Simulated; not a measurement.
# Optical spectrum of TiSe2, level by level

Aim: to see which settings the spectrum of TiSe2 depends on, and what each costs. The cell comes from an older database entry, whose edges can differ from later determinations, mostly by under a per cent.

Main program and level: unnamed code; DFT, PBE, plane-wave PAW, default files, scalar-relativistic, independent-particle optical response without local fields.

**1. The structure**

Symmetry: P-3m1, No. 164, trigonal system. The conventional cell has a = 3.536 Å, b = 3.536 Å, c = 6.004 Å, α = 90.00°, β = 90.00°, γ = 120.00°. Se has 3 Ti at 2.55 Å nearest. Ti has 6 Se at 2.55 Å nearest. Farther neighbours and most contacts between anions are not listed.

Coordinates:

```cif
data_structure
_symmetry_space_group_name_H-M 'P 1'
_symmetry_Int_Tables_number 1
_cell_length_a 3.5360
_cell_length_b 3.5360
_cell_length_c 6.0040
_cell_angle_alpha 90.000
_cell_angle_beta 90.000
_cell_angle_gamma 120.000
_cell_volume 65.01
loop_
_atom_site_label
_atom_site_type_symbol
_atom_site_fract_x
_atom_site_fract_y
_atom_site_fract_z
_atom_site_occupancy
Se1 Se 0.66667 0.33333 0.74480 1
Se2 Se 0.33333 0.66667 0.25520 1
Ti3 Ti 0.00000 0.00000 0.00000 1
```

**2. Spectrum**

The spectrum is a sum over vertical transitions between filled and empty bands at the fixed density, so many empty bands are needed.

input.yaml reads:

```yaml
crystal:
  lattice:
    - [3.536, 0.0, 0.0]
    - [-1.768, 3.0622658278, 0.0]
    - [0.0, 0.0, 6.004]
  atoms:
    - { symbol: Se, position: [0.6666666667, 0.3333333333, 0.7448] }
    - { symbol: Se, position: [0.3333333333, 0.6666666667, 0.2552] }
    - { symbol: Ti, position: [0.0, 0.0, 0.0] }
kpoints:
  mp_grid: { grid: [10, 10, 5] }
scf:
  occupations: { method: fermi_dirac, width: 0.05 }
hamiltonian:
  xc: pbe
  pseudopotentials: { kind: paw }
output:
  optics:
    e_range: [0, 22]
    de: 0.05
    sigma: 0.2
    drude_damping: 0.1
    nscf_kmesh: { grid: [15, 15, 7] }
    bands: { spectra_wanted_up_to: 22 }
```

On the command line:

```bash
> dft run input.yaml --threads 4 --pin off --max-ram 8192MiB --backend cpu --events-out ev --progress --plain --runs-dir out
```

Numbers of over 12 decimals in the logs are rounded to 6 here.

Log:

```text
[...]
Crystal: 3 atoms, lattice volume = 65.012 Å³
Basis set: ecut = 420 eV, 1287 PW (Γ)
Bands: 27, of which v1, the nominal top of the filled ones, is band 22 counted from 1 (21 counted from 0)
[...]
Space group: P-3m1 (ITA 164), of the structure as read, at distance tolerance 4.0e-5 Å
k-points: 58 of 500
[...]
SCF 1 converged in 9 iterations: F = -13441.176670 eV  dr2 = 4.46e-13
[...]
SCF converged after 9 iterations
Free energy (F): -13441.176670 eV
[...]
Fermi energy:    9.654249 eV
[...]
(head of the table of spectra)
# intraband_term = drude
# n_periodic_directions = 3
# eps1_interband_at_0(xx yy zz xy xz yz) = 53.840959 53.840959 26.582904 0.000000 0.000000 0.000000
# eps1_interband_at_0_completed(xx yy zz) = 53.872145 53.872145 26.614226
# k_sum = mesh_cells
# eps2_relative_error = 0.0002
# drude_weight_relative_error = 0.0066
# eps1_interband_at_0_relative_error = 0.0037
# f_sum_interband_n_eff(xx yy zz) = 20.694526 20.694526 20.871845
# f_sum_interband_n_eff_momentum_only(xx yy zz) = 17.605397 17.605397 17.781225
# fermi_ev = 9.664047
# fermi_mp_grid = 15 15 7
# fermi_mp_shift = 0 0 0
# occupation_method = fermi_dirac
# smearing_width_ev = 5e-2
# drude_damping_ev = 1e-1
# drude_plasma_energy_squared_ev2(xx yy zz xy xz yz) = 7.159796 7.159796 2.989900 0.000000 0.000000 0.000000
# drude_plasma_energy_ev(xx yy zz) = 2.675779 2.675779 1.729133
# f_sum_intraband_n_eff(xx yy zz) = 0.337584 0.337584 0.140974
# f_sum_n_eff(xx yy zz) = 21.032110 21.032110 21.012819 of n_electrons = 44.000000
```

It took 3.3 min on 4 threads of AMD EPYC 9R45, shared host; peak memory 2.1 GiB; 13 min of CPU time.

Read-outs, printed or worked out from the files:

| Item | Value |
| --- | --- |
| main peak of the optical conductivity above 1 eV, first axis | 9.181 eV |
| Drude plasma energy, first axis | 2.676 eV |
| bands summed | 64 |
| spectra valid up to | 33.15 eV |
| program's estimate of the k-sum error in Im epsilon | 0.02 % |
| electrons in the f-sum | 21.03 |

Im ε against photon energy; read off at these points:

```tsv
photon energy (eV)	E ∥ x or y	E ∥ z
0.50	14.1	7.31
1.00	28.8	9.08
1.30	34.7	9.15
1.50	30.1	8.46
2.00	7.97	6.01
2.50	8.67	6.01
3.00	9.27	7.51
3.35	11.8	12.6
3.50	11.6	13.8
3.65	11.2	14.1
4.00	10.9	12.6
4.50	9.69	10.8
5.00	6.72	7.52
5.50	5.34	6.63
6.00	3.65	4.78
6.50	1.89	3.71
7.00	1.84	3.68
7.50	2.48	4.23
8.00	3.79	5.78
8.40	5.24	7.13
8.50	5.45	7.00
8.70	5.60	6.29
9.00	5.55	5.40
9.50	4.65	3.97
10.00	4.21	3.57
10.50	3.81	4.09
11.00	3.56	3.83
11.50	3.00	3.04
12.00	2.40	2.48
12.50	2.04	2.23
13.00	1.97	2.26
13.50	1.74	1.53
14.00	1.75	1.33
14.50	1.23	0.979
15.00	1.04	0.855
15.50	0.808	0.665
16.00	0.667	0.618
16.50	0.532	0.524
17.00	0.452	0.463
17.50	0.411	0.490
18.00	0.361	0.447
18.50	0.319	0.353
19.00	0.270	0.302
19.50	0.252	0.270
20.00	0.218	0.204
20.50	0.211	0.193
21.00	0.207	0.200
21.50	0.193	0.191
22.00	0.188	0.162
```

**3. Sum at the mesh points, 14×14×7**

Without k·p interpolation the sum runs over the mesh points alone, as most programs do it; it is cheaper and noisier.

Changes to input.yaml since step 2:

```diff
@@ -22,3 +22,4 @@
     drude_damping: 0.1
-    nscf_kmesh: { grid: [15, 15, 7] }
+    nscf_kmesh: { grid: [14, 14, 7] }
+    kdotp_interpolation: "off"
     bands: { spectra_wanted_up_to: 22 }
```

Log:

```text
[...]
Crystal: 3 atoms, lattice volume = 65.012 Å³
Basis set: ecut = 420 eV, 1287 PW (Γ)
Bands: 27, of which v1, the nominal top of the filled ones, is band 22 counted from 1 (21 counted from 0)
[...]
k-points: 58 of 500
[...]
SCF 1 converged in 9 iterations: F = -13441.176670 eV  dr2 = 4.46e-13
[...]
SCF converged after 9 iterations
Free energy (F): -13441.176670 eV
[...]
Fermi energy:    9.654249 eV
[...]
(head of the table of spectra)
# intraband_term = drude
# n_periodic_directions = 3
[...]
# eps1_interband_at_0_completed(xx yy zz) = 42.695389 42.695389 17.541487
# k_sum = mesh_points (output.optics.kdotp_interpolation: off)
# f_sum_interband_n_eff(xx yy zz) = 20.690013 20.690013 20.823177
# f_sum_interband_n_eff_momentum_only(xx yy zz) = 17.619178 17.619178 17.748473
# fermi_ev = 9.659623
# fermi_mp_grid = 14 14 7
# fermi_mp_shift = 0 0 0
# occupation_method = fermi_dirac
# smearing_width_ev = 5e-2
# intraband_participation_number = 87.240555 of 1372 mesh points
# intraband_mesh_spread = 1.176939
# drude_damping_ev = 1e-1
[...]
# drude_plasma_energy_ev(xx yy zz) = 2.133324 2.133324 0.932372
# intraband_mesh_error_estimate(xx yy zz lowest highest) = -0.345991 -0.345991 -0.732167 -0.732167 -0.345991
# f_sum_intraband_n_eff(xx yy zz) = 0.214583 0.214583 0.040988
# f_sum_n_eff(xx yy zz) = 20.904636 20.904636 20.864165 of n_electrons = 44.000000
```

Run time: 8 s. Hardware: 4 threads; peak memory 0.99 GiB; 29 s of CPU time.

This step gave:

- Drude plasma energy, first axis: 2.133 eV
- spectra valid up to: 33.43 eV
- electrons in the f-sum: 20.90

The sum runs over mesh points 0.15 Å⁻¹ apart with no interpolation, so peaks are partly noise of the mesh, and the Drude plasma energy, a sum over the Fermi surface, isn't converged.

The runs together, line E ∥ x or y. Table of Im ε, E ∥ x or y by photon energy; read off at these points:

```tsv
photon energy (eV)	base run	sum at the mesh points, 14×14×7
0.50	14.1	16.3
1.00	28.8	29.2
1.20	34.2	35.0
1.30	34.7	33.4
1.50	30.1	27.9
2.00	7.97	10.1
2.50	8.67	8.00
3.00	9.27	9.15
3.35	11.8	11.6
3.50	11.6	11.5
4.00	10.9	10.7
4.50	9.69	9.71
5.00	6.72	6.81
5.50	5.34	5.42
6.00	3.65	3.67
6.50	1.89	1.94
7.00	1.84	1.83
7.50	2.48	2.50
8.00	3.79	3.71
8.50	5.45	5.59
8.70	5.60	5.70
9.00	5.55	5.34
9.50	4.65	4.48
10.00	4.21	4.05
10.50	3.81	4.27
11.00	3.56	3.40
11.50	3.00	3.01
12.00	2.40	2.43
12.50	2.04	2.01
13.00	1.97	2.02
13.50	1.74	1.63
14.00	1.75	1.81
14.50	1.23	1.19
15.00	1.04	1.11
15.50	0.808	0.753
16.00	0.667	0.692
16.50	0.532	0.537
17.00	0.452	0.432
17.50	0.411	0.416
18.00	0.361	0.389
18.50	0.319	0.323
19.00	0.270	0.246
19.50	0.252	0.257
20.00	0.218	0.216
20.50	0.211	0.197
21.00	0.207	0.197
21.50	0.193	0.213
22.00	0.188	0.180
```

The Drude plasma energy along the first axis goes from 2.68 to 2.13 eV, in 4.1 % of the base run's time.

**4. Norm-conserving files**

The geometry of step 2 again, with the potentials and the cutoff changed.

Another family of potentials for the same physics.

This step: DFT, PBE, plane waves, norm-conserving files, scalar-relativistic, independent-particle optical response without local fields.

Changes to input.yaml since step 3:

```diff
@@ -15,3 +15,3 @@
   xc: pbe
-  pseudopotentials: { kind: paw }
+  pseudopotentials: { kind: nc }
 output:
@@ -22,4 +22,3 @@
     drude_damping: 0.1
-    nscf_kmesh: { grid: [14, 14, 7] }
-    kdotp_interpolation: "off"
+    nscf_kmesh: { grid: [15, 15, 7] }
     bands: { spectra_wanted_up_to: 22 }
```

The cutoff isn't typed and follows the default for these files.

Log:

```text
[...]
Crystal: 3 atoms, lattice volume = 65.012 Å³
Basis set: ecut = 1170.089609 eV, 5829 PW (Γ)
Bands: 27, of which v1, the nominal top of the filled ones, is band 22 counted from 1 (21 counted from 0)
[...]
k-points: 58 of 500
[...]
SCF 1 converged in 8 iterations: F = -8219.680390 eV  dr2 = 9.53e-8
[...]
SCF converged after 8 iterations
Free energy (F): -8219.680390 eV
[...]
Fermi energy:    10.071667 eV
[...]
(head of the table of spectra)
# intraband_term = drude
# n_periodic_directions = 3
[...]
# eps1_interband_at_0_completed(xx yy zz) = 53.578532 53.578532 26.664195
# k_sum = mesh_cells
# eps2_relative_error = 0.0003
# drude_weight_relative_error = 0.0082
# eps1_interband_at_0_relative_error = 0.0037
# f_sum_interband_n_eff(xx yy zz) = 23.003559 23.003559 23.158811
# f_sum_interband_n_eff_momentum_only(xx yy zz) = 24.842781 24.842781 25.021588
# fermi_ev = 10.080894
# fermi_mp_grid = 15 15 7
# fermi_mp_shift = 0 0 0
# occupation_method = fermi_dirac
# smearing_width_ev = 5e-2
# drude_damping_ev = 1e-1
[...]
# drude_plasma_energy_ev(xx yy zz) = 2.674311 2.674311 1.755698
# f_sum_intraband_n_eff(xx yy zz) = 0.337214 0.337214 0.145338
# f_sum_n_eff(xx yy zz) = 23.340772 23.340772 23.304149 of n_electrons = 44.000000
```

The job ended after 3.5 min (4 threads; peak memory 3.5 GiB).

This step gave:

* main peak of the optical conductivity above 1 eV, first axis: 9.180 eV
* centre of weight of the strongest loss peak in the window: 19.25 eV
* Drude plasma energy, first axis: 2.674 eV
* spectra valid up to: 33.17 eV
* program's estimate of the k-sum error in Im epsilon: 0.03 %
* electrons in the f-sum: 23.34

The runs together, line E ∥ x or y. Table of Im ε, E ∥ x or y by photon energy; read off at these points:

```tsv
photon energy (eV)	base run	norm-conserving files
0.50	14.1	14.1
1.00	28.8	28.7
1.30	34.7	34.5
1.50	30.1	30.1
2.00	7.97	8.00
2.50	8.67	8.70
3.00	9.27	9.28
3.35	11.8	11.7
3.50	11.6	11.5
4.00	10.9	10.9
4.50	9.69	9.65
5.00	6.72	6.72
5.50	5.34	5.36
6.00	3.65	3.67
6.50	1.89	1.89
7.00	1.84	1.83
7.50	2.48	2.48
8.00	3.79	3.78
8.50	5.45	5.40
8.70	5.60	5.52
9.00	5.55	5.47
9.50	4.65	4.59
10.00	4.21	4.14
10.50	3.81	3.74
11.00	3.56	3.49
11.50	3.00	2.93
12.00	2.40	2.34
12.50	2.04	1.98
13.00	1.97	1.92
13.50	1.74	1.69
14.00	1.75	1.73
14.50	1.23	1.20
15.00	1.04	1.00
15.50	0.808	0.779
16.00	0.667	0.642
16.50	0.532	0.508
17.00	0.452	0.428
17.50	0.411	0.388
18.00	0.361	0.340
18.50	0.319	0.299
19.00	0.270	0.252
19.50	0.252	0.235
20.00	0.218	0.203
20.50	0.211	0.196
21.00	0.207	0.191
21.50	0.193	0.179
22.00	0.188	0.173
```

The conductivity's main peak above 1 eV stays at 9.18 eV and the Drude plasma energy along the first axis hardly moves (2.676 to 2.674 eV), at about the same cost.

**5. All-electron LAPW**

The same functional with all electrons and no frozen core.

This step: DFT, PBE, all-electron LAPW, scalar-relativistic, independent-particle optical response without local fields.

Changes to input.yaml since step 4:

```diff
@@ -15,3 +15,3 @@
   xc: pbe
-  pseudopotentials: { kind: nc }
+  pseudopotentials: { kind: all_electron, lapw: {} }
 output:
```

Log:

```text
[...]
Crystal: 3 atoms, lattice volume = 65.012 Å³
Basis set: ecut = 315.094524 eV, 809 PW (Γ), exchange–correlation at level 2
Bands: 40, of which v1, the nominal top of the filled ones, is band 33 counted from 1 (32 counted from 0)
[...]
k-points: 58 of 500
[...]
SCF 1 converged in 11 iterations: F = -155488.015183 eV  dr2 = 3.24e-13
[...]
SCF converged after 11 iterations
Free energy (F): -155488.015183 eV
[...]
Fermi energy:    10.206467 eV
[...]
(head of the table of spectra)
# intraband_term = drude
# n_periodic_directions = 3
[...]
# f_sum_interband_n_eff(xx yy zz) = 22.611520 22.611520 22.746736
# fermi_ev = 10.214345
# fermi_mp_grid = 15 15 7
# fermi_mp_shift = 0 0 0
# occupation_method = fermi_dirac
# smearing_width_ev = 5e-2
# intraband_participation_number = 96.850498 of 1575 mesh points
# intraband_mesh_spread = 1.984826
# drude_damping_ev = 1e-1
[...]
# drude_plasma_energy_ev(xx yy zz) = 2.274070 2.274070 0.907802
[...]
# f_sum_intraband_n_eff(xx yy zz) = 0.243831 0.243831 0.038856
# f_sum_n_eff(xx yy zz) = 22.855388 22.855388 22.785592 of n_electrons = 66.000000
# n_bands = 77
# n_bands_set_by = photon_energy
# valid_up_to_ev = 35.160712
```

It took 23 s on 4 threads; peak memory 1.1 GiB.

Numbers from this step:

| Quantity | Value |
| --- | --- |
| Drude plasma energy, first axis | 2.274 eV |
| bands summed | 77 |
| spectra valid up to | 35.16 eV |
| electrons in the f-sum | 22.86 |

The sum runs over mesh points 0.15 Å⁻¹ apart with no interpolation, so peaks are partly noise of the mesh, and the Drude plasma energy, a sum over the Fermi surface, isn't converged.

The Im ε, E ∥ x or y has structure finer than the step of the table below, so its rows give means over 1 eV, whole bins alone (the curve runs from 0.3 to 22 eV). Peaks (eV: height): base run 1.3: 34.7, 3.4: 11.8; all-electron LAPW 1.1: 33.9, 3.4: 11.7, 9.2: 6.20.

The runs together, line E ∥ x or y. Table of Im ε, E ∥ x or y by photon energy; means over each step:

```tsv
photon energy (eV)	base run	all-electron LAPW
1	26.8	27.4
2	12.0	11.9
3	10.1	10.1
4	10.9	10.9
5	6.88	6.91
6	3.69	3.70
7	1.91	1.91
8	3.91	3.92
9	5.44	5.52
10	4.16	4.16
11	3.45	3.36
12	2.47	2.50
13	1.92	1.92
14	1.62	1.62
15	1.03	1.02
16	0.664	0.679
17	0.461	0.456
18	0.363	0.364
19	0.274	0.279
20	0.224	0.223
21	0.205	0.206
```

The Drude plasma energy along the first axis goes from 2.68 to 2.27 eV, in 12 % of the base run's time. Part of this change is the error of a sum at mesh points without interpolation, not the method.

**6. Cost and result**

Times are for 4 threads of AMD EPYC 9R45, shared host. Results by setting:

```tsv
no.	run	Drude plasma energy, first axis (eV)	time	memory (GiB)
1	spectrum	2.676	3.3 min	2.1
2	sum at the mesh points, 14×14×7 (k not converged)	2.133	8 s	0.99
3	norm-conserving files	2.674	3.5 min	3.5
4	all-electron LAPW (k not converged)	2.274	23 s	1.1
```

**7. Results**

- main peak of the optical conductivity above 1 eV, first axis: 9.18 eV
- Drude plasma energy, first axis: 2.68 eV

In words: The Drude plasma energy along the first axis moves most in “sum at the mesh points, 14×14×7” (-20 %) and “all-electron LAPW” (-15 %, partly through the sum over k). It changes by under 1 % in “norm-conserving files”. Along x the bare Drude plasma energy is 2.7 eV; Re ε first rises through zero at 0.47 eV, far lower, because interband transitions screen the carriers. Im ε is 15 there, so the loss peak at that energy is weak. Across the runs of step 6 the Drude plasma energy, first axis runs from 2.13 eV (sum at the mesh points, 14×14×7 (k not converged)) to 2.68 eV (spectrum), while the wall time spans a factor of 26. In the base run ε includes the program's bounded estimate of what the bands above those summed add. The carriers' damping of 0.1 eV is typed, not computed; at 0.8 eV the carriers give 6 % of Im ε along the first axis; the rest comes from the sum over bands, which at low energy also holds close bands and the noise of the mesh. The run has no spin polarisation; magnetic order or correlation, untested here, could change the spectrum. The Fermi-Dirac width of 0.05 eV acts as an electron temperature of 580 K in the carriers' term.

[Logs are printed without paths, hosts, clocks, repeated set-up lines and the standing remarks that a program may print on its own settings, such as how far it seeks lower states.]

[Hosts, paths, dates, database ids (printed as entryN), source tags and the programs' standing remarks are cut or masked in the printed files.]
